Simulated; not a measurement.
## The hydrogen on a lattice site H_I in NaI (Fm-3m) at charge −1

Aim: the structure, spin and electronic states of H_I in NaI (Fm-3m) with charge −1. The model is a cell of 54 host atoms with 1 I taken out and 1 H put in.

Program: an electronic-structure code. Level of theory: plane-wave PAW DFT, PBEsol; relaxation and single points of a defect supercell at fixed charge in a uniform background. Results are calculated unless marked as measured.

### Step 1. Set-up

The cell holds 54 atoms: 27 Na, 26 I and 1 H. Its edges and angles: a = 13.582 Å, b = 13.582 Å, c = 13.582 Å, α = 60.0°, β = 60.0°, γ = 60.0°. It derives from NaI (space group Fm-3m). Nearest the centre at fractional (0.500, 0.500, 0.500): H28 at 0.00 Å, Na51 at 3.20 Å, Na47 at 3.20 Å, Na35 at 3.20 Å, Na45 at 3.20 Å, Na29 at 3.20 Å, Na33 at 3.20 Å, I26 at 4.53 Å. The cell carries charge −1.

Coordinates:

```xyz
54
Lattice="0.0000 9.6039 9.6039 9.6039 0.0000 9.6039 9.6039 9.6039 0.0000" Properties=species:S:1:pos:R:3 pbc="T T T"
Na    0.0000    0.0000    0.0000
I     3.2013    3.2013    3.2013
Na    3.2013    3.2013    0.0000
I     6.4026    6.4026    3.2013
Na    6.4026    6.4026    0.0000
I     9.6039    9.6039    3.2013
Na    3.2013    0.0000    3.2013
I     6.4026    3.2013    6.4026
Na    6.4026    3.2013    3.2013
I     9.6039    6.4026    6.4026
Na    9.6039    6.4026    3.2013
I    12.8052    9.6039    6.4026
Na    6.4026    0.0000    6.4026
I     9.6039    3.2013    9.6039
Na    9.6039    3.2013    6.4026
I    12.8052    6.4026    9.6039
Na   12.8052    6.4026    6.4026
I    16.0065    9.6039    9.6039
Na    0.0000    3.2013    3.2013
I     3.2013    6.4026    6.4026
Na    3.2013    6.4026    3.2013
I     6.4026    9.6039    6.4026
Na    6.4026    9.6039    3.2013
I     9.6039   12.8052    6.4026
Na    3.2013    3.2013    6.4026
I     6.4026    6.4026    9.6039
Na    6.4026    6.4026    6.4026
H     9.6039    9.6039    9.6039
Na    9.6039    9.6039    6.4026
I    12.8052   12.8052    9.6039
Na    6.4026    3.2013    9.6039
I     9.6039    6.4026   12.8052
Na    9.6039    6.4026    9.6039
I    12.8052    9.6039   12.8052
Na   12.8052    9.6039    9.6039
I    16.0065   12.8052   12.8052
Na    0.0000    6.4026    6.4026
I     3.2013    9.6039    9.6039
Na    3.2013    9.6039    6.4026
I     6.4026   12.8052    9.6039
Na    6.4026   12.8052    6.4026
I     9.6039   16.0065    9.6039
Na    3.2013    6.4026    9.6039
I     6.4026    9.6039   12.8052
Na    6.4026    9.6039    9.6039
I     9.6039   12.8052   12.8052
Na    9.6039   12.8052    9.6039
I    12.8052   16.0065   12.8052
Na    6.4026    6.4026   12.8052
I     9.6039    9.6039   16.0065
Na    9.6039    9.6039   12.8052
I    12.8052   12.8052   16.0065
Na   12.8052   12.8052   12.8052
I    16.0065   16.0065   16.0065
```

Known beforehand: the electronic dielectric constant, 3.48, and the static one, 7.34, from a response run on this crystal (DFPT, PBEsol) at that run's own cell.

The cell's shortest repeat is 13.6 Å.

The total moment is held at 1 μB.

### Step 2. Relaxation, PBEsol

Each atom starts 0.05 Å or so off its site in a random direction: a symmetric start keeps its symmetry, and would miss off-centre moves and Jahn–Teller distortions. Forces are taken at one point at (¼, ¼, ¼). The cell holds 1 electron more than the neutral one, with a uniform background that keeps it neutral on the whole. The electron count is odd, so at least one spin is unpaired; this run locks the moment at 1 μB.

qm1_M1.relax/input.yaml reads:

```yaml
crystal:
  lattice:
    - [0.0, 3.20130261, 3.20130261]
    - [3.20130261, 0.0, 3.20130261]
    - [3.20130261, 3.20130261, 0.0]
  atoms:
    - { symbol: Na, position: [0.0, 0.0, 0.0] }
    - { symbol: I, position: [0.5, 0.5, 0.5] }
  supercell: [3, 3, 3]
  defects: [{ substitution: { at: 27, symbol: H } }]
total_charge: -1
basis:
  ecutwfc: 420
  xc_grid: 2
hamiltonian:
  xc: pbesol
  pseudopotentials: { kind: paw, paw: { folder: soft_1 }, xc_functional: pbe }
kpoints:
  mp_grid: { grid: [1, 1, 1], shift: [0.25, 0.25, 0.25] }
magnetization:
  spin_polarized: true
  initial_magnetization: 1
  spin_locking: { lock_magnetization: hard }
scf:
  occupations: { method: fixed }
  max_iter: 100
output:
  forces: true
  charged_corrections: { epsilon: 3.48, static_epsilon: 7.34 }
relax:
  f_tol: 0.02
  max_steps: 80
  random_displacement: { amplitude: 0.05, seed: 5100 }
checkpoint:
  write: "../qm1_M1.relax.run"
  compress: false
  write_wavefunctions: true
  write_every: 100000
```

Run with:

```sh
$ dft run input.yaml --threads 4 --pin off --max-ram 15073MiB --backend cpu --events-out ev --progress --plain --runs-dir out
```

Numbers of over 12 decimals in the logs are rounded to 6 here.

The log of the run:

```text
[... repeated set-up lines and file paths are left out, and long positions are rounded to six places ...]
Engine: dft, aarch64-unknown-linux-gnu
Pseudopotentials: kind: paw
Pseudopotential: Na, paw, valence charge 9, recommended cutoff 420 eV (normal), soft_1/Na.paw
Pseudopotential: I, paw, valence charge 17, recommended cutoff 420 eV (normal), soft_1/I.paw
Pseudopotential: H, paw, valence charge 1, recommended cutoff 420 eV (normal), soft_1/H.paw
Functional definition: PBEsol
  exchange = pbesol_x
  correlation = pbesol_c
Crystal: 54 atoms, lattice volume = 1771.634 Å³
Basis set: ecut = 420 eV, 34621 PW (Γ), exchange–correlation on 192×192×192 points (8 copies of the dense FFT grid, shifted against one another)
Bands: 413, of which v1, the nominal top of the filled ones, is band 344 counted from 1 (343 counted from 0)
Symmetry: 1 space group operations
k-points: 1
Non-local potential: Na, projectors of the file, l = 0: 3, l = 1: 2, l = 2: 1
Non-local potential: I, projectors of the file, l = 0: 2, l = 1: 2, l = 2: 2, l = 3: 1
Non-local potential: H, projectors of the file, l = 0: 2, l = 1: 1
PAW form: soft (Blöchl's): semilocal exchange-correlation on the pseudo side does not see the compensation charge
PAW frozen core: Na, regenerated for the run's functional, and the local potential with it (the file was generated under x = pbe(κ = 0.804, μ = 0.219515), c = pbe(β = 0.066725))
PAW frozen core: I, regenerated for the run's functional, and the local potential with it (the file was generated under x = pbe(κ = 0.804, μ = 0.219515), c = pbe(β = 0.066725))
PAW one-centre angular grid: Na, 110 points (default); XC on 64 Gauss nodes
PAW one-centre angular grid: I, 590 points (default); XC on 64 Gauss nodes
PAW one-centre angular grid: H, 110 points (default); XC on 64 Gauss nodes
Starting moments: Σ|m| = 1 μB on 54 of 54 sites
Initial wavefunctions: pseudopotential atomic-orbital guess
Functional: x = pbesol(κ = 0.804, μ = 0.123457), c = pbesol(β = 0.046)
SCF iter   1: F=—  HF=-233196.756704 eV  |F-HF|=—  |Δ(HF+E_count)|=         —  Δρ=3.07e-2 (↑2.93e-2 ↓3.07e-2)  dr2=7.17e1  dr2_m=2.28e-2  M=1.000 μB ∫|m|=1.006 μB  β_m=0.30  ethr=3.10e-3  ⟨swp⟩=5.0  Hψ=2230  notcnv=0  defer=126
preconditioner: auto → Resta (q_TF=auto, 2.330 Å⁻¹)  ε∞=3.8  [insulator: Δε(μ)=0.487 eV  Ē_g=6.669 eV  n_scr=338 (ndim 8)  ℏωp=11.1 eV  f_vac=0.014  ε∞_Penn≈3.8]
spin=Collinear: Resta preconditioning applied to the charge; magnetization (m = ρ↑ − ρ↓) channel mixes plain (no charge-response kernel on spin).
SCF iter   2: F=—  HF=-233176.824150 eV  |F-HF|=—  |Δ(HF+E_count)|=    1.99e1  Δρ=1.86e-2 (↑1.75e-2 ↓1.86e-2)  dr2=2.96e1  dr2_m=1.09e-2  M=1.000 μB ∫|m|=1.014 μB  β_m=0.54  ethr=3.10e-3  ⟨swp⟩=3.0  Hψ=1306  notcnv=0  defer=133
SCF iter   3: F=—  HF=-233163.988620 eV  |F-HF|=—  |Δ(HF+E_count)|=    1.28e1  Δρ=3.51e-3 (↑3.47e-3 ↓3.51e-3)  dr2=1.19e0  dr2_m=5.09e-4  M=1.000 μB ∫|m|=1.041 μB  β_m=0.77  ethr=3.10e-3  ⟨swp⟩=3.0  Hψ=1321  notcnv=0  defer=129
SCF iter   4: F=—  HF=-233163.611356 eV  |F-HF|=—  |Δ(HF+E_count)|=   3.77e-1  Δρ=7.65e-4 (↑7.64e-4 ↓7.65e-4)  dr2=8.75e-2  dr2_m=8.69e-5  M=1.000 μB ∫|m|=1.056 μB  β_m=0.88  ethr=1.73e-4  ⟨swp⟩=3.5  Hψ=1627  notcnv=0  defer=135
SCF iter   5: F=—  HF=-233163.598366 eV  |F-HF|=—  |Δ(HF+E_count)|=   1.30e-2  Δρ=3.83e-4 (↑3.76e-4 ↓3.83e-4)  dr2=1.05e-2  dr2_m=2.38e-6  M=1.000 μB ∫|m|=1.060 μB  β_m=0.87  ethr=1.27e-5  ⟨swp⟩=3.5  Hψ=1345  notcnv=0  defer=135
SCF iter   6: F=—  HF=-233163.598704 eV  |F-HF|=—  |Δ(HF+E_count)|=   3.38e-4  Δρ=8.13e-5 (↑7.93e-5 ↓8.13e-5)  dr2=6.14e-4  dr2_m=4.34e-7  M=1.000 μB ∫|m|=1.061 μB  β_m=0.93  ethr=1.53e-6  ⟨swp⟩=2.5  Hψ=1394  notcnv=0  defer=135
SCF iter   7: F=—  HF=-233163.598016 eV  |F-HF|=—  |Δ(HF+E_count)|=   6.88e-4  Δρ=2.65e-5 (↑2.65e-5 ↓2.62e-5)  dr2=5.47e-5  dr2_m=3.20e-8  M=1.000 μB ∫|m|=1.061 μB  β_m=0.96  ethr=8.94e-8  ⟨swp⟩=2.0  Hψ=1193  notcnv=0  defer=135
SCF iter   8: F=-233163.598081 eV  HF=-233163.598079 eV  |F-HF|=2.39e-6  |Δ(HF+E_count)|=   6.32e-5  Δρ=6.68e-6 (↑6.68e-6 ↓6.64e-6)  dr2=2.95e-6  dr2_m=1.64e-9  M=1.000 μB ∫|m|=1.061 μB  ethr=1.46e-9  ⟨swp⟩=4.5  Hψ=2366  notcnv=0
SCF 1 converged in 8 iterations: F = -233163.598081 eV  dr2 = 2.95e-6
  greatest PAW one-centre occupation: 0.999 electrons in one spin orbital (limit 2), on the Na atom at site 44 (counted from 0), in its partial waves of l = 0
relax step   1: F+E_penalty+E_count = -233163.59808137 eV  Δ(F+E_penalty+E_count) = +0.000e0 eV  max|allowed force component| = 2.927e-1 eV/Å  Δτ_max = 0.0000 Å  (8 SCF iters, dr2 threshold 1.00e-5 eV, accepted)
[... the SCF cycles and remarks between the steps are left out from here to the last step ...]
relax step   2: F+E_penalty+E_count = -233163.83733484 eV  Δ(F+E_penalty+E_count) = -2.393e-1 eV  max|allowed force component| = 1.737e-1 eV/Å  Δτ_max = 0.1610 Å  (6 SCF iters, dr2 threshold 5.36e-6 eV, accepted)
relax step   3: F+E_penalty+E_count = -233163.95791243 eV  Δ(F+E_penalty+E_count) = -1.206e-1 eV  max|allowed force component| = 4.375e-2 eV/Å  Δτ_max = 0.1950 Å  (7 SCF iters, dr2 threshold 1.89e-6 eV, accepted)
relax step   4: F+E_penalty+E_count = -233163.96426333 eV  Δ(F+E_penalty+E_count) = -6.351e-3 eV  max|allowed force component| = 3.073e-2 eV/Å  Δτ_max = 0.0332 Å  (7 SCF iters, accepted)
relax step   5: F+E_penalty+E_count = -233163.96976196 eV  Δ(F+E_penalty+E_count) = -5.499e-3 eV  max|allowed force component| = 5.290e-2 eV/Å  Δτ_max = 0.0671 Å  (6 SCF iters, accepted)
relax step   6: F+E_penalty+E_count = -233163.97764094 eV  Δ(F+E_penalty+E_count) = -7.879e-3 eV  max|allowed force component| = 5.926e-2 eV/Å  Δτ_max = 0.0598 Å  (5 SCF iters, dr2 threshold 1.38e-6 eV, accepted)
relax step   7: F+E_penalty+E_count = -233164.00239700 eV  Δ(F+E_penalty+E_count) = -2.476e-2 eV  max|allowed force component| = 6.879e-2 eV/Å  Δτ_max = 0.1952 Å  (6 SCF iters, dr2 threshold 3.51e-6 eV, accepted)
relax step   8: F+E_penalty+E_count = -233164.01013640 eV  Δ(F+E_penalty+E_count) = -7.739e-3 eV  max|allowed force component| = 1.109e-1 eV/Å  Δτ_max = 0.1951 Å  (6 SCF iters, dr2 threshold 4.73e-6 eV, accepted)
relax step   9: F+E_penalty+E_count = -233164.02367603 eV  Δ(F+E_penalty+E_count) = -1.354e-2 eV  max|allowed force component| = 5.959e-2 eV/Å  Δτ_max = 0.0817 Å  (5 SCF iters, dr2 threshold 1.23e-5 eV, accepted)
relax step  10: F+E_penalty+E_count = -233164.04919624 eV  Δ(F+E_penalty+E_count) = -2.552e-2 eV  max|allowed force component| = 4.350e-2 eV/Å  Δτ_max = 0.2000 Å  (7 SCF iters, dr2 threshold 1.02e-6 eV, accepted)
relax step  11: F+E_penalty+E_count = -233164.04685247 eV  Δ(F+E_penalty+E_count) = +2.344e-3 eV  max|allowed force component| = 1.284e-1 eV/Å  Δτ_max = 0.1999 Å  (7 SCF iters, dr2 threshold 5.46e-7 eV, rejected (line search))
relax step  12: F+E_penalty+E_count = -233164.05370074 eV  Δ(F+E_penalty+E_count) = -4.505e-3 eV  max|allowed force component| = 2.949e-2 eV/Å  Δτ_max = 0.0999 Å  (7 SCF iters, accepted)
relax step  13: F+E_penalty+E_count = -233164.05574181 eV  Δ(F+E_penalty+E_count) = -2.041e-3 eV  max|allowed force component| = 7.310e-3 eV/Å  Δτ_max = 0.0541 Å  (6 SCF iters, accepted)
SCF iter   1: F=—  HF=-233164.061849 eV  |F-HF|=—  |Δ(HF+E_count)|=         —  Δρ=4.61e-4 (↑4.20e-4 ↓4.61e-4)  dr2=1.03e-2  dr2_m=1.21e-5  M=1.000 μB ∫|m|=1.062 μB  β_m=0.30  ethr=1.41e-5  ⟨swp⟩=6.5  Hψ=1635  notcnv=0  defer=135
SCF iter   2: F=—  HF=-233164.059696 eV  |F-HF|=—  |Δ(HF+E_count)|=   2.15e-3  Δρ=3.30e-4 (↑3.01e-4 ↓3.30e-4)  dr2=5.26e-3  dr2_m=5.66e-6  M=1.000 μB ∫|m|=1.062 μB  β_m=0.65  ethr=1.51e-6  ⟨swp⟩=2.0  Hψ=1293  notcnv=0  defer=135
SCF iter   3: F=—  HF=-233164.057452 eV  |F-HF|=—  |Δ(HF+E_count)|=   2.24e-3  Δρ=1.97e-5 (↑1.97e-5 ↓1.97e-5)  dr2=4.45e-5  dr2_m=1.27e-7  M=1.000 μB ∫|m|=1.062 μB  β_m=0.72  ethr=7.66e-7  ⟨swp⟩=3.0  Hψ=1585  notcnv=0  defer=135
SCF iter   4: F=—  HF=-233164.056015 eV  |F-HF|=—  |Δ(HF+E_count)|=   1.44e-3  Δρ=7.83e-6 (↑7.35e-6 ↓7.83e-6)  dr2=5.08e-6  dr2_m=1.24e-8  M=1.000 μB ∫|m|=1.062 μB  β_m=0.86  ethr=6.48e-9  ⟨swp⟩=2.5  Hψ=1392  notcnv=0  defer=135
SCF iter   5: F=—  HF=-233164.056016 eV  |F-HF|=—  |Δ(HF+E_count)|=   1.04e-6  Δρ=1.94e-6 (↑1.94e-6 ↓1.87e-6)  dr2=3.43e-7  dr2_m=5.63e-10  M=1.000 μB ∫|m|=1.062 μB  β_m=0.89  ethr=7.40e-10  ⟨swp⟩=2.5  Hψ=1392  notcnv=0  defer=135
SCF iter   6: F=-233164.056016 eV  HF=-233164.056016 eV  |F-HF|=1.99e-8  |Δ(HF+E_count)|=   1.23e-7  Δρ=6.22e-7 (↑6.22e-7 ↓6.14e-7)  dr2=3.21e-8  dr2_m=3.11e-11  M=1.000 μB ∫|m|=1.062 μB  ethr=1.46e-11  ⟨swp⟩=4.0  Hψ=2581  notcnv=0
SCF 14 converged in 6 iterations: F = -233164.056016 eV  dr2 = 3.21e-8
relax step  14: F+E_penalty+E_count = -233164.05601610 eV  Δ(F+E_penalty+E_count) = -2.743e-4 eV  max|allowed force component| = 6.109e-3 eV/Å  Δτ_max = 0.0386 Å  (6 SCF iters, accepted)
NSCF: frozen V_eff on 1 k-points
the band table was solved once a step of the walk had ended and its energy, with any forces and stress, was formed, with the checks that follow a solve (3753 applications of the Hamiltonian). They found nothing against the state; [...]
SCF converged after 6 iterations
Stability checked in part: among states of this total moment the steps that led to this state did not find it unstable. No probe was made; neither looks for a lower state of another moment (fixed_total_moment; see scf.lower_state_search)
Magnetization: 1.0000 μB (344.0000 up, 343.0000 down)
Absolute magnetization: 1.0471 μB (∫|ρ↑−ρ↓|, with the PAW one-centre terms)
Spin contamination: 0.0004 ħ² per cell (⟨S²⟩ above its minimum at these occupations)
Per-site moments (μB) at R_I (Å): [(0.00831551, 1.317252), (0.00358829, 1.317594), (0.0077215, 1.309577), [... 51 left out ...]
Free energy (F): -233164.056016 eV
Harris-Foulkes:  -233164.056016 eV  (|F-HF|=1.99e-8)
Internal energy: -233164.056016 eV  (E = F + TS)
E sigma→0 (E₀):  -233164.056016 eV
Fermi energy:    6.849046 (↑ 6.849046, ↓ 3.410039) eV
--- Per-component energies (eV) ---
  E_band       = -16130.769416
  E_kinetic    = 7236.796975
  E_local      = -97674.085567  (includes V_loc(G=0)·N_el)
  E_nonlocal   = 10616.347155
  E_hartree    = 39561.598391
  E_xc         = -3789.298291
  E_vxc        = -4180.524451  (∫ρ·V_xc dr)
  E_paw        = -129988.089044  (= ΣΔE_a)
  E_vpaw       = -11252.435675  (= ΣTr[D̂ρ^β])
  E_aug_tail   = -0.064299  (compensation charges beyond the density's cutoff)
  E_ewald      = -59139.453602
  E_core_change = 12.192265  (= ΣΔE_core)
  E_smearing   = -0.000000  (= −TS)
  E_closure    = 0.000000  (closes the sum)
  E_deformation_potential = -10.264773  (in the stress; not in F)
  Σ components = -233164.056016   (vs F -233164.056016, Δ=0.00e0)
--- Forces (eV/Å), atoms counted from 1 ---
  atom   1  Na     0.00035667    -0.00142283    -0.00032655
  atom   2  I     -0.00080230    -0.00003136    -0.00007614
  [... 9 atoms left out ...]
  atom  12  I      0.00023920    -0.00035206    -0.00045142
  [... 15 atoms left out ...]
  atom  28  H     -0.00072265     0.00529126     0.00100750
  atom  29  Na     0.00088096     0.00015811     0.00131958
  atom  30  I      0.00001429    -0.00038526     0.00020364
  [... 1 atom left out ...]
  atom  32  I      0.00034121     0.00036254     0.00048506
  atom  33  Na    -0.00060966    -0.00610668    -0.00179119
  [... 1 atom left out ...]
  atom  35  Na    -0.00000439    -0.00062292    -0.00112368
  [... 9 atoms left out ...]
  atom  45  Na     0.00031666     0.00073656     0.00054072
  [... 1 atom left out ...]
  atom  47  Na     0.00085317    -0.00530639     0.00084278
  [... 3 atoms left out ...]
  atom  51  Na    -0.00071710     0.00009736    -0.00022984
  [... 3 atoms left out ...]
  max |Σ_I F_I| component: 1.03e-4 eV/Å
--- Charged-cell corrections in eV (Makov–Payne, q = -1.000 e, ε = 7.340) ---
  F (periodic)     = -233164.056016  (uncorrected; the corrections below are reported, never added to it)
  E_corr1          = +0.234139  (monopole, q²α_M/2εL)
  F Makov-Payne    = -233163.821877  (F + E_corr1; no measured alignment; for a localised charge, not one spread in a band: unchecked)
  no potential alignment in this run, which stands beside a crystal: run the host's input off dft write-host-input, and read the two finished runs by dft place-levels (neither reads a slab, a wire or a sheet, whose cell leaves a vacuum)
--- Band table (eV) ---
  k-point 0 ↑: bands = ["-47.2677", "-47.2589", "-47.2587", "-47.1560", [... 405 left out ...] "10.8738", "10.9113", "10.9147", "10.9514"]
  k-point 0 ↓: bands = ["-47.2645", "-47.2553", "-47.2551", "-47.1539", [... 405 left out ...] "10.9181", "10.9545", "10.9552", "10.9881"]
--- Relaxed structure (14 steps of the walk, 13 accepted, 0 SCFs on fresh bases) ---
  F+E_penalty+E_count = -233164.05601610 eV   max|allowed force component| = 6.109e-3 eV/Å
  atoms:
    - { symbol: Na, position: [0.004888, -0.014789, 0.004654] }
    - { symbol: I, position: [0.165205, 0.169992, 0.164965] }
    [... 9 atoms left out ...]
    - { symbol: I, position: [0.170325, 0.501120, 0.827682] }
    [... 15 atoms left out ...]
    - { symbol: H, position: [0.476871, 0.570465, 0.476610] }
    - { symbol: Na, position: [0.327482, 0.327362, 0.671936] }
    - { symbol: I, position: [0.500621, 0.501084, 0.827419] }
    [... 1 atom left out ...]
    - { symbol: I, position: [0.498689, 0.838184, 0.163948] }
    - { symbol: Na, position: [0.360973, 0.646211, 0.360594] }
    [... 1 atom left out ...]
    - { symbol: Na, position: [0.360335, 0.647464, 0.632434] }
    [... 9 atoms left out ...]
    - { symbol: Na, position: [0.672145, 0.327487, 0.327262] }
    [... 1 atom left out ...]
    - { symbol: Na, position: [0.673041, 0.327065, 0.672688] }
    [... 3 atoms left out ...]
    - { symbol: Na, position: [0.632737, 0.647519, 0.359976] }
    [... 3 atoms left out ...]
```

It took 14 min on 4 threads of Arm Neoverse V1, shared host; peak memory 7.1 GiB; 55 min of CPU time.

The steps of the relaxation:

```
step  energy less that of the first step (eV)  largest force component (eV/Å)
   1                                   0.0000                          0.2927
   2                                  -0.2393                          0.1737
   3                                  -0.3598                          0.0438
   4                                  -0.3662                          0.0307
   5                                  -0.3717                          0.0529
   6                                  -0.3796                          0.0593
   7                                  -0.4043                          0.0688
   8                                  -0.4121                          0.1109
   9                                  -0.4256                          0.0596
  10                                  -0.4511                          0.0435
  11                                  -0.4488                          0.1284
  12                                  -0.4556                          0.0295
  13                                  -0.4577                          0.0073
  14                                  -0.4579                          0.0061
```

Relaxation step 11 was tried and not accepted.

The atoms that moved most (Å, from the sites as typed, ahead of the random displacement, the mean shift of all atoms taken out):

```
atom      dx      dy      dz  length
 H28   0.452  -0.441   0.451   0.776
Na33   0.065   0.533   0.066   0.541
Na35  -0.514  -0.064   0.072   0.523
Na51   0.072  -0.064  -0.513   0.522
 Na1  -0.098   0.097  -0.098   0.169
Na47  -0.003   0.125  -0.002   0.125
Na29  -0.007   0.000  -0.117   0.117
Na45  -0.115   0.000  -0.007   0.115
```

The largest force component ends at 0.0061 eV/Å, within the tolerance of 0.02 eV/Å. The energy fell by 0.46 eV, counted from the randomly displaced start.

Neighbours of H28 at the end:

```
atom  distance (Å)
Na33         2.293
Na35         2.299
Na51         2.300
Na45         3.821
Na47         3.821
Na29         3.823
 I34         3.957
 I16         3.964
 I32         3.965
```

(Part 1 of 2 ends here.)

[Logs are printed without paths, hosts, clocks, repeated set-up lines and the standing remarks that a program may print on its own settings, such as how far it seeks lower states.]

[Hosts, paths, dates, database ids (printed as entryN), source tags and the programs' standing remarks are cut or masked in the printed files.]

[A defect's name tells the site on which it was built; relaxed atoms can leave that site.]

[For some hosts the program warned that the k-mesh of the response run may be too coarse for force constants and the static dielectric constant; such warnings are not shown here.]
